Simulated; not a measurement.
## CuPd (Skaergaardite, Pm-3m): vibrational entropy S against temperature, fitted and tested on a withheld row

The database entry behind the starting cell differs from later determinations by our own check (about 0.35 % long), so it need not match the best structure at ambient conditions.

System: CuPd (Skaergaardite, Pm-3m), 1 Cu and 1 Pd in the cell. Cell as run: a = 2.961, b = 2.961, c = 2.961 Å, angles 90.0, 90.0, 90.0°, 2 atoms. From the study “CuPd (Skaergaardite, Pm-3m): phonons and vibrational spectra”.

Method: DFT PBEsol, scalar-relativistic, plane waves, PAW; PAW set soft_1. Settings shared by all rows: cutoff 420 eV, 16×16×16 k-mesh, 4×4×4 q-mesh, Methfessel-Paxton occupations, smearing width 0.2 eV, PAW set soft 1. The program's warnings: eigensolver not converged. The phonon runs are without spin polarisation, although the cell has an odd electron count. A phonon run warned that its eigensolver left some bands unconverged in a pass. These are harmonic frequencies at zero temperature: anharmonic shifts, linewidths and thermal expansion are left out.

Harmonic thermodynamic functions per atom, from the density of states. Interpolated from a 4×4×4 q mesh.

Results; the value marked ? is withheld:

```
temperature (K)  vibrational entropy S (J/mol-atom/K)
              0                                  0.00
             50                                  3.42
            100                                 11.50
            200                                 25.06
            300                                 34.36
            400                                 41.24
            500                                 46.67
            600                                 51.14
            700                                 54.94
            800                                 58.24
            900                                 61.16
           1000                                     ?
```

Q: What vibrational entropy S should the row at temperature = 1000 K hold? Fit a suitable law to the other rows.

**Law.** At high temperature the harmonic entropy is S = 3R [ln(T/θ₀) + 1] + b/T², with kθ₀ the geometric mean of ħω, so S − 3R ln T is a straight line in 1/T² (3R = 24.943 J/(mol K), T in K). Only rows from 300 K up are used. In symbols, S − 3R ln T = c0 + c1 (10⁴/T²), with vibrational entropy S in J/mol-atom/K.

**Fit.** Least squares on 7 rows: the means are 0.0413953 for 10⁴/T² and -108.337 for S − 3R ln T; the sums about the means are Sxx = 0.00744136 and Sxy = 0.0455385. So c1 = Sxy/Sxx = 6.1196 and c0 = -108.337 − c1 × 0.0413953 = -108.591.

```
temperature (K)    10⁴/T²  S − 3R ln T  computed     fit  computed − fit
            300   0.11111    -107.9117     34.36  34.361          -0.001
            400    0.0625    -108.2075     41.24  41.239           0.001
            500      0.04    -108.3435     46.67  46.667           0.003
            600  0.027778    -108.4212     51.14  51.140           0.000
            700  0.020408    -108.4662     54.94  54.940           0.000
            800  0.015625    -108.4969     58.24  58.242          -0.002
            900  0.012346    -108.5149     61.16  61.159           0.001
```

The intercept is 3R (1 − ln θ₀), so θ₀ = exp(1 − c0/3R) = 211 K, or 147 cm⁻¹.

**Prediction.** At temperature = 1000 K, 10⁴/T² = 0.01, the fit gives S − 3R ln T = -108.5298, so the law predicts 63.773 J/mol-atom/K. The computed value is 63.78 J/mol-atom/K, within one unit of its last digit of the prediction. The row lies beyond the fitted rows, so this is an extrapolation.

The run (DFPT phonons, PBEsol, CuPd, 2 atoms, k-mesh 16×16×16, cutoff 420 eV, q-mesh 4×4×4) took 11 min on 4 threads of Arm Neoverse V1, shared host.

[Logs are printed without paths, hosts, clocks, repeated set-up lines and the standing remarks that a program may print on its own settings, such as how far it seeks lower states.]

[Hosts, paths, dates, database ids (printed as entryN), source tags and the programs' standing remarks are cut or masked in the printed files.]
